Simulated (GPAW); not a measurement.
# Quasiparticle renormalisation factor at the band edges of boron phosphide from a single-pole screening model

An electron or hole near the gap of boron phosphide drags a polarisation cloud with it. The factor $Z$ is the share of its spectral weight that stays in the quasiparticle peak, and it also scales the self-energy correction when a band energy is corrected to first order. The question is how large $Z$ is if the only facts used about zincblende BP are its valence density and its electronic dielectric constant. The first attempt below contains an error, which a check on the static limit exposes and which is then corrected.

## From screening to a slope

Only the correlation part $\Sigma^c$ of the self-energy depends on energy, so with $\Sigma'=\partial\Sigma^c/\partial E$ at the band energy,

$$Z=\frac{1}{1-\Sigma'} .$$

The first approximation gives the screened interaction one pole at each wavenumber:

$$\varepsilon^{-1}(q,\omega)-1=\frac{\omega_p^2}{\omega^2-\tilde\omega_q^2},\qquad \tilde\omega_q=\frac{\omega_p}{\sqrt{1-1/\varepsilon(q)}} .$$

The numerator satisfies the sum rule for the valence electrons, and the static limit fixes $\tilde\omega_q$.

The second approximation is a homogeneous, isotropic static screening,

$$\varepsilon(q)=1+\left[\frac{1}{\varepsilon_\infty-1}+\frac{q^2}{q_{TF}^2}+\left(\frac{R_q}{\hbar\omega_p}\right)^2\right]^{-1},\qquad R_q=\frac{\hbar^2q^2}{2m_0}.$$

The first term reproduces $\varepsilon_\infty$ at long waves, the second is Thomas-Fermi screening, and the third is the recoil of free electrons at short waves.

An electron of energy $E$ scatters into a state $\varepsilon'$ and excites the pole. This gives $\Sigma^c$ poles at $\varepsilon'+\hbar\tilde\omega_q$ for empty states and $\varepsilon'-\hbar\tilde\omega_q$ for filled ones. Their weight is the Coulomb interaction $v(q)$ times the strength of the pole, taken as $\hbar\omega_p^2/\tilde\omega_q=(1-1/\varepsilon)\hbar\tilde\omega_q$. Both kinds of state contribute a negative slope, with denominator $(\hbar\tilde\omega_q+|\varepsilon'-E|)^2$.

The third approximation replaces $|\varepsilon'-E|$ by $R_q$, after which closure removes the sum over states. With $v(q)=4\pi(e^2/4\pi\varepsilon_0)/q^2$, the angular integration gives

$$-\Sigma'=\frac{2}{\pi}\frac{e^2}{4\pi\varepsilon_0}\int_0^\infty\frac{(1-1/\varepsilon)\,\hbar\tilde\omega_q}{(\hbar\tilde\omega_q+R_q)^2}\,dq=\frac{4}{\pi}\frac{e^2}{4\pi\varepsilon_0}\int_0^\infty f\,dq,$$

where the function to be tabulated is

$$f(q)=\frac{(1-1/\varepsilon)\,\hbar\tilde\omega_q}{2(\hbar\tilde\omega_q+R_q)^2}.$$

## Data and first numbers

The cell is a measured one; starting structures of one or more of the runs came from the Crystallography Open Database. The dielectric constant is computed, not measured.

| quantity | symbol | value | unit | origin |
| --- | --- | --- | --- | --- |
| volume of the cell | $V$ | 23.36 | Å³ | from the cell |
| valence electrons in the cell: 1 B × 3 + 1 P × 5 | $N$ | 8 | – | counted from the periodic table |
| origin of the cell | $\text{cell}$ | measured (diffraction) | – | structure |
| k-point mesh of the calculation | $\mathbf{k}$ | 6×6×6 | – | setting of the run |
| electronic dielectric constant with local fields from a separate response run (16×16×16 mesh), mean | $\varepsilon_\infty$ | 8.935 | – | computed [1] |
| Kohn-Sham gap on the mesh | $E_g$ | 1.338 | eV | computed [2] |
| frequency treatment of the reference | $\omega$ | full frequency, Hilbert transform | – | setting of the run |

[1] Computed: GPAW 26.7.0, DFT, PBE, plane-wave PAW (GPAW data sets), scalar-relativistic, linear-response TDDFT, optical limit.

[2] Computed: GPAW 26.7.0, G0W0 on PBE, plane waves, PAW.

Constants: $\hbar^2/2m_0$ = 3.81 eV Å²; $e^2/4\pi\varepsilon_0$ = 14.4 eV Å; $a_B$ = 0.52918 Å.

The valence density is

$$n=\frac{N}{V}=\frac{8}{23.36\ \text{Å}^3}=0.3425\ \text{Å}^{-3}.$$

The free-electron plasma energy follows:

$$\hbar\omega_p=\sqrt{8\pi n\,\frac{e^2}{4\pi\varepsilon_0}\,\frac{\hbar^2}{2m_0}}=\sqrt{8\pi\times0.3425\times14.400\times3.8100}\ \text{eV}=21.73\ \text{eV}.$$

The Thomas-Fermi wavenumber is

$$q_{TF}=\sqrt{\frac{4(3\pi^2n)^{1/3}}{\pi a_B}}=\sqrt{\frac{4\,(3\pi^2\times0.3425)^{1/3}}{\pi\times0.52918}}\ \text{Å}^{-1}=2.282\ \text{Å}^{-1}.$$

The integral is done by the midpoint rule, with intervals of $0.5\ \text{Å}^{-1}$. At the first midpoint, $q=0.25\ \text{Å}^{-1}$, the recoil is $0.238$ eV, the screening formula gives $1/\varepsilon=0.121$, and the pole lies at $23.2$ eV. Hence

$$f=\frac{(1-0.121)\times23.2}{2\,(23.2+0.238)^2}\ \text{eV}^{-1}=0.0186\ \text{eV}^{-1}.$$

The other rows are found in the same way; the column "integrand" is $f$.

model screening and integrand at the centres of intervals of 0.5 1/Å (from the model's formulas):

| q (1/Å) | 1/ε | ħω̃ (eV) | recoil (eV) | integrand (1/eV) |
| --- | --- | --- | --- | --- |
| 0.25 | 0.121 | 23.2 | 0.238 | 0.0186 |
| 0.75 | 0.196 | 24.2 | 2.14 | 0.0140 |
| 1.25 | 0.334 | 26.6 | 5.95 | 0.00835 |
| 1.75 | 0.501 | 30.8 | 11.7 | 0.00426 |
| 2.25 | 0.653 | 36.9 | 19.3 | 0.00203 |
| 2.75 | 0.769 | 45.2 | 28.8 | 9.53×10⁻⁴ |
| 3.25 | 0.848 | 55.7 | 40.2 | 4.60×10⁻⁴ |
| 3.75 | 0.899 | 68.4 | 53.6 | 2.32×10⁻⁴ |
| 4.25 | 0.932 | 83.3 | 68.8 | 1.22×10⁻⁴ |

The last column adds up to $\sum f=0.0490\ \text{eV}^{-1}$. The last interval supplies only about 0.2 % of this, so the range is long enough.

## The first result

Multiplying by the interval and the prefactor gives

$$-\Sigma'=\frac{4\times14.400}{\pi}\times0.0490\times0.5=0.449,$$

$$Z=\frac{1}{1+0.449}=0.690 .$$

The units cancel as they should, but units cannot test a pure number in the prefactor. The static limit can.

## The static limit objects

Let $\hbar\tilde\omega_q$ be large against all $|\varepsilon'-E|$. With the weight used above, each empty state then contributes $-v(1-1/\varepsilon)$ to $\Sigma^c$, and each filled state contributes the same amount with a plus sign. This can be regrouped as $-v(1-1/\varepsilon)$ for all states, plus a correction for the filled ones. The part for all states is the Coulomb hole, the energy of a fixed charge in the polarisation it induces.

That energy must be *half* the charge times the induced potential, because the polarisation grows in proportion to the charge. The attempt gives the whole product, so its Coulomb hole is twice too large.

The fault lies in the strength assigned to the pole. In partial fractions,

$$\frac{\omega_p^2}{\omega^2-\tilde\omega_q^2}=\frac{\omega_p^2}{2\tilde\omega_q}\left[\frac{1}{\omega-\tilde\omega_q}-\frac{1}{\omega+\tilde\omega_q}\right].$$

There are two poles, at $\pm\tilde\omega_q$, and the residue of each has magnitude $\omega_p^2/2\tilde\omega_q$. An empty state picks up one of them and a filled state the other, never both. The correct weight is therefore $v(q)(1-1/\varepsilon)\hbar\tilde\omega_q/2$, which restores the Coulomb hole to its proper size.

## The corrected result

The table stands, since $f$ is unchanged; only the prefactor is halved:

$$-\Sigma'=\frac{2}{\pi}\frac{e^2}{4\pi\varepsilon_0}\int_0^\infty f\,dq=\frac{2\times14.400}{\pi}\times0.0490\times0.5=0.225,$$

$$Z=\frac{1}{1+0.225}=0.816 .$$

In this model the weight missing from the peak belongs to plasmon satellites. For a valence peak, the long-wave pole places the satellite lower by

$$\hbar\tilde\omega_0=\frac{\hbar\omega_p}{\sqrt{1-1/\varepsilon_\infty}}=\frac{21.73}{\sqrt{1-1/8.935}}\ \text{eV}=23.1\ \text{eV}.$$

The reference for $Z$ is a G₀W₀ calculation on PBE states with the full frequency dependence of the screening. It tests the model against a fuller theory, not against experiment.

| quantity | by hand | reference | unit | hand value less reference |
| --- | --- | --- | --- | --- |
| Z, against G₀W₀ at the valence-band top | 0.816 | 0.785 (a) | – | +0.031 (+3.9 %) |
| Z, against the conduction-band bottom | 0.816 | 0.803 (a) | – | +0.013 (+1.6 %) |
| slope, against the mean of the two edges | 0.225 | 0.260 (a) | – | −0.0350 (−13.5 %) |

(a) Full calculation, as in [2].

## What the miss says about BP

The model answers that about four fifths of the weight stays in the quasiparticle. Its $Z$ is too high by 0.031 at the valence-band top and by 0.013 at the conduction-band bottom. The slope is the sharper test, because the 1 in the denominator of $Z$ dilutes any error: the slope is 13.5 % too small.

The single pole explains the sign, as can be argued from its two constraints. Let several poles $\omega_i$ share the static screening in parts $a_i$, with $\sum a_i=1-1/\varepsilon$ and $\sum a_i\omega_i^2=\omega_p^2$ held fixed. At small recoil the slope is proportional to $\sum a_i/2\omega_i$. Since $1/\omega$ is a convex function of $\omega^2$, any spreading of the pole raises this sum. BP has interband excitations well below the plasmon, and the model has moved their strength up to $23$ eV or more. That this accounts for most of the miss is likely but not shown here.

The dielectric constant is not to blame. At long waves $f=(1-1/\varepsilon_\infty)^{3/2}/(2\hbar\omega_p)$, so an error of 10 % in $\varepsilon_\infty$ changes $f$ by only about 2 %, and by less at larger $q$. Nor are the core electrons: the full calculation, too, has only the eight valence electrons in its bands, so both sides leave the core out of the screening.

Two doubts remain without a settled sign. Replacing $|\varepsilon'-E|$ by the recoil ignores both the spread of the final states and the filled states below $E$, which act in opposite directions. The reference has its own uncertainty: in the model, 38 % of the slope comes from $q<0.5\ \text{Å}^{-1}$, a region that a $6\times6\times6$ mesh samples with few points.

A homogeneous medium cannot distinguish the two edges, which differ by 0.018 in the reference. That difference depends on the band-edge states themselves. The size common to both edges needs much less detail: a single pole fixed by the density and the static screening of BP already yields about 87 % of the mean slope. The lower interband excitations, which that pole cannot place at their own energies, are the probable source of the rest.

Wall times in the study that this comes from, which may hold more runs than are used here (GPAW, PBE, BP, 2 atoms), on shared hosts:

| run | k-mesh | cutoff | bands | screening cutoff | frequencies | local-field cutoff | hardware | wall time |
| --- | --- | --- | --- | --- | --- | --- | --- | --- |
| states at fixed density | 6×6×6 | 600 eV | 132 | – | – | – | 4 MPI ranks of Intel Xeon Platinum 8223CL at 3.00GHz (Skylake/Cascade Lake) | 6.1 s |
| G0W0 | 6×6×6 | 600 eV | 122 | 175 eV | full frequency | – | 4 MPI ranks of Intel Xeon Platinum 8223CL at 3.00GHz (Skylake/Cascade Lake) | 1.7 min |
| SCF | 8×8×8 | 450 eV | – | – | – | – | 1 thread of Arm Neoverse V2 | 2.8 s |
| states at fixed density | 16×16×16 | 450 eV | – | – | – | – | 1 thread of Arm Neoverse V2 | 20 s |
| dielectric function | 16×16×16 | 450 eV | – | – | – | 30 eV | 1 thread of Arm Neoverse V2 | 3.4 s |

Each time is that of one step. Some steps read the files of earlier runs, which need not all be listed here.
